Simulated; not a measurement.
ZnInGaO4 (R3m), computed twice by G0W0.

```
Zn In Ga O
1.0
     1.68033    0.97014    8.71341
    -1.68033    0.97014    8.71341
     0.00000   -1.94027    8.71341
Zn In Ga O
1 1 1 4
Cartesian
  0.0000 0.0000 5.7086
  0.0000 0.0000 0.0724
  0.0000 0.0000 20.5732
  0.0000 0.0000 7.7151
  0.0000 0.0000 18.5951
  0.0000 0.0000 3.1817
  0.0000 0.0000 22.5747
```

The cell and positions are those that the Materials Project relaxed with its own functionals (PBE, PBE+U or r2SCAN), kept fixed.

The first (start PBE, 6×6×6 mesh, 355 empty bands, screening to 150 eV, PAW set soft_1 files; 1 × NVIDIA H100 80GB HBM3 (shared by 6 runs) with 3 threads of AMD EPYC 7R13 (Zen 3), shared host) gave, on its mesh: starting gap 1.07 eV, G0W0 gap 2.51 eV, RPA ε∞ (mean) 4.78, 12 min.

The second gave: starting gap 3.44 eV, G0W0 gap 3.68 eV, RPA ε∞ (mean) 3.14, 9.5 min.

What was changed in the input? Choose among start, files, mesh, bands and cutoff, frequency model or another key.

Changed: start from PBE to PBE with 35 % screened exact exchange. A jump of this size in the start, with ε∞ moving the other way, marks another functional. Other changes could give like numbers; this is the one that was made.

Limits: not at the basis limit; d shell near the gap, gap tends to lie low; no spin-orbit coupling.

[Paths, hosts, dates, memory and timing lines, banners, echoed tables and standing remarks are left out of the program output.]

[Logs are printed without paths, hosts, clocks, repeated set-up lines and the standing remarks that a program may print on its own settings, such as how far it seeks lower states.]

[Runs of the session that timed out or met a known fault of the program may be left out.]

[Cells called generated may have been cut or substituted from an entry of the Crystallography Open Database or the Materials Project.]

[Hosts, paths, dates, database ids (printed as entryN), source tags and the programs' standing remarks are cut or masked in the printed files.]
